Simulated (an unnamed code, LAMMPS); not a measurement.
# Glassy 86SiO2-5SrO-5ZnO-5MgO (mol %) (63 atoms): cost and accuracy of settings

Aim: see how far forces, energy, pressure and gap of glassy 86SiO2-5SrO-5ZnO-5MgO (mol %) (63 atoms) move when the settings change, and what each change costs. A setting counts as converged where the r.m.s. difference of forces stays under 1 % of the r.m.s. force.

Method: Kohn-Sham DFT, PBE, PAW (set soft_2), plane waves, in the unnamed code.

## (1) Set-up

The cell holds 63 atoms: 19 Si, 1 Sr, 1 Zn, 1 Mg and 41 O. Its edges and angles: a = 9.658 Å, b = 9.658 Å, c = 9.658 Å, α = 90.0°, β = 90.0°, γ = 90.0°. 63 atoms (19 Si, 1 Sr, 1 Zn, 1 Mg, 41 O) placed at random at 2.44 g/cm³, melted at 4000 K for 10 ps at fixed volume with the Morse and Coulomb pair potential with partial charges (Pedone, Malavasi, Menziani, Cormack and Segre, J. Phys. Chem. B 110, 11780 (2006)). Quenched from 4000 K to 300 K at 50 K/ps and fixed volume, held 10 ps at zero pressure.

Limits known from the start: The quench rate of 50 K/ps is many orders above laboratory rates, so the cell is likely richer in defects and strain than a real sample. The network of bonds at the start is that of the classical potential that made the cell, and needn't be the one that DFT or experiment would give. Only the Γ point is sampled in the main run, in a cell whose shortest periodic width is 10 Å.

## (2) Making the structure

A classical potential makes the cell.

This step: classical MD, Morse and Coulomb pair potential with partial charges (Pedone, Malavasi, Menziani, Cormack and Segre, J. Phys. Chem. B 110, 11780 (2006)) (LAMMPS 22 Jul 2025 - Update 4).

Contents of in.lmp:

```
# melt-quench of Si19Sr1Zn1Mg1O41
units metal
atom_style charge
boundary p p p
region box block 0 9.7631 0 9.7631 0 9.7631
create_box 5 box
mass 1 28.0850   # Si
mass 2 87.6200   # Sr
mass 3 65.3800   # Zn
mass 4 24.3050   # Mg
mass 5 15.9990   # O
create_atoms 1 random 19 497983 NULL overlap 1.5 maxtry 2000
create_atoms 2 random 1 497990 NULL overlap 1.5 maxtry 2000
create_atoms 3 random 1 497997 NULL overlap 1.5 maxtry 2000
create_atoms 4 random 1 498004 NULL overlap 1.5 maxtry 2000
create_atoms 5 random 41 498011 NULL overlap 1.5 maxtry 2000
pair_style hybrid/overlay pedone 5.5 coul/long 8.0
pair_coeff * * coul/long
pair_coeff 1 5 pedone 0.340554 2.006700 2.100000 1   # Si-O
pair_coeff 2 5 pedone 0.019623 1.886000 3.328330 3   # Sr-O
pair_coeff 3 5 pedone 0.001221 3.150679 2.851850 1   # Zn-O
pair_coeff 4 5 pedone 0.038908 2.281000 2.586153 5   # Mg-O
pair_coeff 5 5 pedone 0.042395 1.379316 3.618701 22   # O-O
set type 1 charge 2.4
set type 2 charge 1.2
set type 3 charge 1.2
set type 4 charge 1.2
set type 5 charge -1.2
kspace_style pppm 1.0e-4
neigh_modify delay 0 every 1 check yes
thermo_style custom step time temp pe press density
thermo_modify norm yes
timestep 0.002
thermo 100
# [... 15 lines left out ...]
fix md all nvt temp 4000 300 0.2
run 37000 post no
unfix md
thermo 1666
fix md all npt temp 300 300 0.2 iso 0 0 2
run 5000 post no
unfix md
write_dump all custom glass.dump id type xs ys zs modify sort id
```

Started as:

```console
lmp -in in.lmp -log none -nocite
```

Numbers of over 12 decimals in the logs are rounded to 6 here.

The log of the run:

```text
LAMMPS (22 Jul 2025 - Update 4)
Created orthogonal box = (0 0 0) to (9.7631 9.7631 9.7631)
Created 19 atoms
Created 1 atoms
Created 1 atoms
Created 1 atoms
Created 41 atoms
PPPM initialization ...
  G vector (1/distance) = 0.37570965
  grid = 10 10 10
  estimated relative force accuracy = 8.5005094e-05
   Step          Time           Temp          PotEng         Press         Density
         0   0              0             -3.4259712      435283.57      2.4390231
        95   0.19           0             -16.541683     -6389.5461      2.4390231
Minimization stats:
  Stopping criterion = energy tolerance
  Energy initial, next-to-last, final =
     -3.42597116844992  -16.5401978883871  -16.5416828100829
  Force two-norm initial, final = 225.44427 2.1469423
  Iterations, force evaluations = 95 127
   Step          Time           Temp          PotEng         Press         Density
[... 7 lines left out ...]
      2499   4.998          3810.089      -16.145707     -2260.1178      2.4390231
      3332   6.664          3878.6403     -16.172024     -38015.263      2.4390231
      4165   8.33           3596.3099     -16.071151      52340.2        2.4390231
      4998   9.996          4746.1646     -16.163049     -29380.589      2.4390231
      5831   11.662         3552.2651     -16.117682      38829.999      2.4390231
[... 1 line left out ...]
   Step          Time           Temp          PotEng         Press         Density
[... 12 lines left out ...]
   Step          Time           Temp          PotEng         Press         Density
[... 1 line left out ...]
     43316   86.632         289.46259     -16.760353     -10939.977      2.5245641
     44982   89.964         323.16198     -16.760097     -11554.584      2.5463329
     46648   93.296         253.98871     -16.767453     -7660.4805      2.5462393
     48000   96             276.66272     -16.758741     -288.6357       2.5194971
```

## (3) Plane-wave single point

This run is the reference for what follows, at a cutoff of 420 eV.

Contents of input.yaml:

```yaml
crystal:
  lattice:
    - [9.65803, 0.0, 0.0]
    - [0.0, 9.65803, 0.0]
    - [0.0, 0.0, 9.65803]
  atoms:
    - { symbol: Si, position: [0.59397, 0.17414, 0.23684] }
    - { symbol: Si, position: [0.82084, 0.76893, 0.57564] }
    - { symbol: Si, position: [0.3463, 0.01522, 0.09929] }
    - { symbol: Si, position: [0.28656, 0.51756, 0.04625] }
    - { symbol: Si, position: [0.12174, 0.25391, 0.14602] }
    - { symbol: Si, position: [0.52758, 0.3954, 0.44986] }
    - { symbol: Si, position: [0.69443, 0.6341, 0.09787] }
    - { symbol: Si, position: [0.81172, 0.32174, 0.04242] }
    - { symbol: Si, position: [0.49756, 0.03522, 0.82388] }
    - { symbol: Si, position: [0.46224, 0.36561, 0.85376] }
    - { symbol: Si, position: [0.3497, 0.9217, 0.54019] }
    - { symbol: Si, position: [0.60955, 0.63451, 0.78684] }
    - { symbol: Si, position: [0.84316, 0.03219, 0.39793] }
    - { symbol: Si, position: [0.25393, 0.38662, 0.6224] }
    - { symbol: Si, position: [0.56425, 0.70424, 0.38129] }
    - { symbol: Si, position: [0.93134, 0.85061, 0.13613] }
    - { symbol: Si, position: [0.13811, 0.16921, 0.45456] }
    - { symbol: Si, position: [0.22098, 0.74215, 0.21574] }
    - { symbol: Si, position: [0.14618, 0.69612, 0.53475] }
    - { symbol: Sr, position: [0.87869, 0.35304, 0.64721] }
    - { symbol: Zn, position: [0.32023, 0.79222, 0.82064] }
    - { symbol: Mg, position: [0.83562, 0.05395, 0.87917] }
    - { symbol: O, position: [0.7043, 0.096, 0.34464] }
    - { symbol: O, position: [0.07285, 0.75374, 0.16042] }
    - { symbol: O, position: [0.50369, 0.56005, 0.4382] }
    - { symbol: O, position: [0.67367, 0.36915, 0.51604] }
    - { symbol: O, position: [0.71298, 0.71442, 0.44476] }
    - { symbol: O, position: [0.29345, 0.5994, 0.18341] }
    - { symbol: O, position: [0.15357, 0.25783, 0.31245] }
    - { symbol: O, position: [0.29642, 0.88383, 0.17765] }
    - { symbol: O, position: [0.42602, 0.42851, 0.00678] }
    - { symbol: O, position: [0.58804, 0.67099, 0.21673] }
    - { symbol: O, position: [0.23877, 0.03979, 0.47054] }
    - { symbol: O, position: [0.64628, 0.98885, 0.84809] }
    - { symbol: O, position: [0.75421, 0.67562, 0.6976] }
    - { symbol: O, position: [0.48828, 0.72549, 0.7242] }
    - { symbol: O, position: [0.96926, 0.12906, 0.44735] }
    - { symbol: O, position: [0.82034, 0.28092, 0.88969] }
    - { symbol: O, position: [0.52541, 0.30021, 0.31304] }
    - { symbol: O, position: [0.26614, 0.64031, 0.93662] }
    - { symbol: O, position: [0.98282, 0.72144, 0.56044] }
    - { symbol: O, position: [0.17334, 0.39057, 0.06884] }
    - { symbol: O, position: [0.4614, 0.83414, 0.4379] }
    - { symbol: O, position: [0.56629, 0.47056, 0.77851] }
    - { symbol: O, position: [0.31013, 0.3857, 0.77342] }
    - { symbol: O, position: [0.14733, 0.27189, 0.58497] }
    - { symbol: O, position: [0.4883, 0.07013, 0.17282] }
    - { symbol: O, position: [0.18454, 0.727, 0.38427] }
    - { symbol: O, position: [0.23898, 0.8171, 0.61653] }
    - { symbol: O, position: [0.22054, 0.12217, 0.10079] }
    - { symbol: O, position: [0.80513, 0.74558, 0.11432] }
    - { symbol: O, position: [0.18788, 0.54104, 0.58634] }
    - { symbol: O, position: [0.62865, 0.65421, 0.94809] }
    - { symbol: O, position: [0.77344, 0.4845, 0.08634] }
    - { symbol: O, position: [0.82434, 0.93069, 0.53822] }
    - { symbol: O, position: [0.42102, 0.00686, 0.66846] }
    - { symbol: O, position: [0.38883, 0.35037, 0.52913] }
    - { symbol: O, position: [0.38707, 0.96946, 0.94029] }
    - { symbol: O, position: [0.90407, 0.94112, 0.27144] }
    - { symbol: O, position: [0.94542, 0.94112, 0.00439] }
    - { symbol: O, position: [0.49626, 0.2086, 0.85092] }
    - { symbol: O, position: [0.69744, 0.2271, 0.12176] }
    - { symbol: O, position: [0.95942, 0.25521, 0.11037] }
kpoints:
  mp_grid: { grid: [1, 1, 1] }
hamiltonian:
  xc: pbe
scf:
  occupations: { method: fixed }
output:
  forces: true
  stress: true
  populations: true
  dos:
    method: { smearing: { sigma: 0.15 } }
    de: 0.1
    projected: { site_lists: { Mg: [Mg], O: [O], Si: [Si], Sr: [Sr], Zn: [Zn] } }
  eigenvalues: true
  write_density: true
  write_potential: true
  volumetric_format: npy
  elf: true
```

Started as:

```console
dft run input.yaml --threads 4 --pin off --max-ram 8192MiB --backend cpu --events-out ev --progress --plain --runs-dir out
```

The log of the run:

```text
Engine: dft, aarch64-unknown-linux-gnu
Pseudopotentials: kind: paw
Pseudopotential: Si, paw, valence charge 4, recommended cutoff 420 eV (normal), Si.paw
Pseudopotential: Sr, paw, valence charge 10, recommended cutoff 420 eV (normal), Sr.paw
Pseudopotential: Zn, paw, valence charge 12, recommended cutoff 420 eV (normal), Zn.paw
Pseudopotential: Mg, paw, valence charge 10, recommended cutoff 420 eV (normal), Mg.paw
Pseudopotential: O, paw, valence charge 6, recommended cutoff 420 eV (normal), O.paw
[... 5 lines on functional and potentials left out ...]
Crystal: 63 atoms, lattice volume = 900.877 Å³
Basis set: ecut = 420 eV, 17557 PW (Γ), exchange–correlation on 144×144×144 points (8 copies of the dense FFT grid, shifted against one another)
Bands: 240, of which v1, the nominal top of the filled ones, is band 177 counted from 1 (176 counted from 0)
Symmetry: 1 space group operations
Space group: P1 (ITA 1), of the structure as read, at distance tolerance 9.7e-5 Å
k-points: 1
[... 11 lines on functional and potentials left out ...]
Initial density: superposition of atomic densities (neutral atoms: chi_scale 0, normalization atom), corrected by the library's trained network
Initial wavefunctions: pseudopotential atomic-orbital guess
Functional: x = pbe(κ = 0.804, μ = 0.219515), c = pbe(β = 0.066725)
SCF iter   1: F=—  HF=-44191.872336 eV  |F-HF|=—  |Δ(HF+E_count)|=         —  Δρ=2.14e-3  dr2=4.64e-2  ethr=1.77e-3  ⟨swp⟩=5.0  Hψ=968  notcnv=0  defer=58
preconditioner: auto → Resta (q_TF=auto, 2.335 Å⁻¹)  ε∞=3.1  [insulator: Δε(μ)=2.631 eV  Ē_g=15.833 eV  n_scr=178 (ndim 8)  ℏωp=22.9 eV  f_vac=0.190  ε∞_Penn≈3.1]
SCF iter   2: F=—  HF=-44191.877714 eV  |F-HF|=—  |Δ(HF+E_count)|=   5.38e-3  Δρ=1.09e-3  dr2=1.18e-2  ethr=1.31e-5  ⟨swp⟩=3.0  Hψ=454  notcnv=0  defer=61
SCF iter   3: F=—  HF=-44191.881483 eV  |F-HF|=—  |Δ(HF+E_count)|=   3.77e-3  Δρ=5.15e-4  dr2=3.29e-3  ethr=3.34e-6  ⟨swp⟩=3.0  Hψ=321  notcnv=0  defer=61
SCF iter   4: F=—  HF=-44191.881751 eV  |F-HF|=—  |Δ(HF+E_count)|=   2.67e-4  Δρ=1.63e-4  dr2=3.18e-4  ethr=9.30e-7  ⟨swp⟩=3.0  Hψ=321  notcnv=0  defer=61
SCF iter   5: F=—  HF=-44191.881879 eV  |F-HF|=—  |Δ(HF+E_count)|=   1.28e-4  Δρ=1.04e-4  dr2=9.05e-5  ethr=8.99e-8  ⟨swp⟩=2.0  Hψ=363  notcnv=0  defer=61
SCF iter   6: F=—  HF=-44191.883069 eV  |F-HF|=—  |Δ(HF+E_count)|=   1.19e-3  Δρ=3.16e-5  dr2=8.22e-6  ethr=2.56e-8  ⟨swp⟩=2.0  Hψ=374  notcnv=0  defer=61
SCF iter   7: F=—  HF=-44191.883072 eV  |F-HF|=—  |Δ(HF+E_count)|=   2.74e-6  Δρ=1.49e-5  dr2=1.94e-6  ethr=2.32e-9  ⟨swp⟩=2.0  Hψ=362  notcnv=0  defer=61
SCF iter   8: F=—  HF=-44191.883073 eV  |F-HF|=—  |Δ(HF+E_count)|=   5.49e-7  Δρ=6.41e-6  dr2=4.00e-7  ethr=5.49e-10  ⟨swp⟩=2.0  Hψ=317  notcnv=0  defer=61
SCF iter   9: F=-44191.883073 eV  HF=-44191.883073 eV  |F-HF|=7.44e-9  |Δ(HF+E_count)|=   1.01e-7  Δρ=2.37e-6  dr2=5.71e-8  ethr=2.82e-11  ⟨swp⟩=24.0  Hψ=2573  notcnv=0
SCF 1 converged in 9 iterations: F = -44191.883073 eV  dr2 = 5.71e-8
  greatest PAW one-centre occupation: 1.000 electrons in one spin orbital (limit 2), on the Mg atom at site 21 (counted from 0), in its partial waves of l = 0
WARN: The input density's exchange-correlation potential varies sharply where the density is thin. Do not read a vacuum level from v_tot or v_xc, or from such a field of the output density. On a cell that repeats whose density bears no net charge and no dipole along the vacuum's axis use v_es (v_loc + v_h of the components); [...]
SCF converged after 9 iterations
Free energy (F): -44191.883073 eV
Harris-Foulkes:  -44191.883073 eV  (|F-HF|=7.44e-9)
Internal energy: -44191.883073 eV  (E = F + TS)
E sigma→0 (E₀):  -44191.883073 eV
Fermi energy:    3.373914 eV
--- Per-component energies (eV) ---
  E_band       = -2044.448797
  E_kinetic    = 8636.991897
  E_local      = -28454.580121  (includes V_loc(G=0)·N_el)
  E_nonlocal   = 3349.867327
  E_hartree    = 10752.230312
  E_xc         = -4442.133354
  E_vxc        = -5038.923582  (∫ρ·V_xc dr)
  E_paw        = -21092.457989  (= ΣΔE_a)
  E_vpaw       = -2042.365166  (= ΣTr[D̂ρ^β])
  E_aug_tail   = 0.105222  (compensation charges beyond the density's cutoff)
  E_ewald      = -12941.906369
  E_smearing   = -0.000000  (= −TS)
  E_closure    = -0.000000  (closes the sum)
  Σ components = -44191.883073   (vs F -44191.883073, Δ=0.00e0)
--- Forces (eV/Å), atoms counted from 1 ---
  atom   1  Si     2.51197565     0.61005940     1.25836621
  atom   2  Si    -1.84672430    -1.86241137    -2.99244683
  atom   3  Si     0.80762941     1.33159886     0.03957792
  atom   4  Si     0.03044475    -1.50564947    -3.60428663
  atom   5  Si     0.62548199     0.25493577    -0.11724154
  atom   6  Si     1.06450259     0.50689014     0.61162024
  atom   7  Si    -0.22582466    -1.83614278    -1.24280348
  atom   8  Si     0.17521181     1.11455526     4.63225638
  atom   9  Si    -1.28915135     2.33850568    -1.19514446
  atom  10  Si    -2.06234075     2.40891585     0.23040624
  atom  11  Si     1.20959116     0.29973817    -0.58650440
  atom  12  Si    -1.13642995     0.68340041    -0.87306697
  atom  13  Si     0.65710716    -2.54296790    -0.41809226
  atom  14  Si     4.06423565     3.55844850    -1.22555816
[...]
atom  62  O      0.43030093     0.28603054    -1.59219144
  atom  63  O     -0.75074016    -0.02627997     0.24696193
  max |Σ_I F_I| component: 1.31e-4 eV/Å
--- Stress (GPa, compression-positive) ---
        3.473913       3.624258       0.199700
        3.624257       2.966204       0.481475
        0.199700       0.481475       6.572181
  P = ⅓ Tr σ = 4.3374 GPa (43.374 kbar)
--- Band table (eV) ---
  k-point 0: bands = ["-71.4063", "-38.2684", "-38.1372", "-38.0663", [... 224 levels ...], "12.6720", "12.7445", "12.8072", "12.8541", "12.9377", "13.0013", "13.0343", "13.0926", "13.1922", "13.2273", "13.2817", "13.4076"]
--- Löwdin populations: 63 sites ---
  site symbol       q [e]
     0     Si      2.1795
     1     Si      2.2310
     2     Si      2.1867
[...]
62      O      6.7999
  spilling = 0.013017 (of n_electrons = 354.000000)
```

Elapsed: 7.5 s, on 4 threads of Arm Neoverse V2, shared host; peak memory 1.1 GiB.

The column dr2 measures how far the density is from self-consistency, as an energy; F and HF (Harris–Foulkes) agree once it is small.

The program notes that the exchange-correlation potential is rough where the density is thin.

Read from the output:

- free energy: -44191.8831 eV
- free energy per atom: -701.4585 eV/atom
- SCF cycles: 9
- pressure: 4.337 GPa
- r.m.s. force component: 1.418 eV/Å
- longest force: 5.539 eV/Å
- Fermi energy: 3.374 eV
- gap (highest filled to lowest empty level): 2.631 eV
- spilling of the projection: 0.01302

The r.m.s. force component of 1.4 eV/Å and the pressure of 4.3 GPa set the scale for the differences below.

## (4) Cutoff 200 eV

The basis is cut, and this run measures the price in accuracy. It goes from 420 to 200 eV.

input.yaml, the sections that differ from step 3:

```yaml
output:
  forces: true
  stress: true
  populations: true
  dos:
    method: { smearing: { sigma: 0.1 } }
    de: 0.1
    projected: { site_lists: { Mg: [Mg], O: [O], Si: [Si], Sr: [Sr], Zn: [Zn] } }
  eigenvalues: true
basis:
  ecutwfc: "200 eV"
# crystal, kpoints, hamiltonian, scf: as in step 3
```

The log of the run:

```text
Warning: basis.ecutwfc = 200 eV is below the records' recommended 420 eV, and the density's cutoff is lower with it unless basis.ecutrho_ratio is high enough to keep the records' density cutoff: compare with a run at a higher cutoff
[...]
Crystal: 63 atoms, lattice volume = 900.877 Å³
Basis set: ecut = 200 eV, 5743 PW (Γ), exchange–correlation on 90×90×90 points (8 copies of the dense FFT grid, shifted against one another)
Bands: 240, of which v1, the nominal top of the filled ones, is band 177 counted from 1 (176 counted from 0)
Symmetry: 1 space group operations
[...]
k-points: 1
[...]
SCF iter   1: F=—  HF=-43922.809104 eV  |F-HF|=—  |Δ(HF+E_count)|=         —  Δρ=1.35e-1  dr2=6.45e1  ethr=1.77e-3  ⟨swp⟩=5.0  Hψ=871  notcnv=0  defer=61
[...]
SCF iter  11: F=-43898.872111 eV  HF=-43898.872111 eV  |F-HF|=2.31e-9  |Δ(HF+E_count)|=   5.45e-8  Δρ=7.73e-7  dr2=4.56e-9  ethr=2.82e-11  ⟨swp⟩=18.0  Hψ=1511  notcnv=0
SCF 1 converged in 11 iterations: F = -43898.872111 eV  dr2 = 4.56e-9
[...]
SCF converged after 11 iterations
Free energy (F): -43898.872111 eV
[...]
Internal energy: -43898.872111 eV  (E = F + TS)
E sigma→0 (E₀):  -43898.872111 eV
Fermi energy:    3.508568 eV
[...]
--- Forces (eV/Å), atoms counted from 1 ---
  atom   1  Si     2.06360152     0.92858122     0.92543285
  atom   2  Si    -1.69721115    -1.47973314    -2.57300457
  atom   3  Si     0.41366923     1.14671354     0.35924999
  atom   4  Si     0.01017095    -0.96022542    -3.24547603
  atom   5  Si     0.48269448     0.47582050    -0.26580014
  atom   6  Si     1.32630616     0.42815841     0.74072218
  atom   7  Si    -0.03401834    -1.23040872    -1.15596197
  atom   8  Si    -0.05464691     0.96300839     3.76550359
  atom   9  Si    -0.28443645     1.95451002    -1.05536594
  atom  10  Si    -1.58252885     1.91295887     0.28086279
  atom  11  Si     1.27332942     0.18929630    -0.47626049
  atom  12  Si    -1.47849042     0.85264497    -0.39890240
  atom  13  Si     0.41179982    -2.17913490    -0.85423934
  atom  14  Si     4.01219181     3.02799789    -0.88674173
[...]
atom  62  O      0.39436194    -0.04272329    -1.12677285
  atom  63  O     -0.52516284    -0.22507836     0.13547051
  max |Σ_I F_I| component: 3.58e-3 eV/Å
--- Stress (GPa, compression-positive) ---
        5.105978       2.507424       0.016093
        2.507425       4.791227       0.306439
        0.016092       0.306442       6.884854
  P = ⅓ Tr σ = 5.5940 GPa (55.940 kbar)
--- Band table (eV) ---
[...]
--- Löwdin populations: 63 sites ---
  site symbol       q [e]
     0     Si      2.0956
     1     Si      2.1570
     2     Si      2.1058
[...]
62      O      6.8574
  spilling = 0.010716 (of n_electrons = 354.000000)
```

Run time: 3.3 s. Hardware: 4 threads; peak memory 0.53 GiB.

The program notes that the cutoff lies under the one recommended for these potentials.

Forces differ from the reference by 347 meV/Å r.m.s., 24 % of their size, far over a tolerance of 1 %; the energy by +4651 meV/atom, the pressure by +1.3 GPa and the gap by -0.31 eV. The setting is coarser than the default on purpose.

(Continued in part 2 of 4.)

[Logs are printed without paths, hosts, clocks, repeated set-up lines and the standing remarks that a program may print on its own settings, such as how far it seeks lower states.]

[Hosts, paths, dates, database ids (printed as entryN), source tags and the programs' standing remarks are cut or masked in the printed files.]
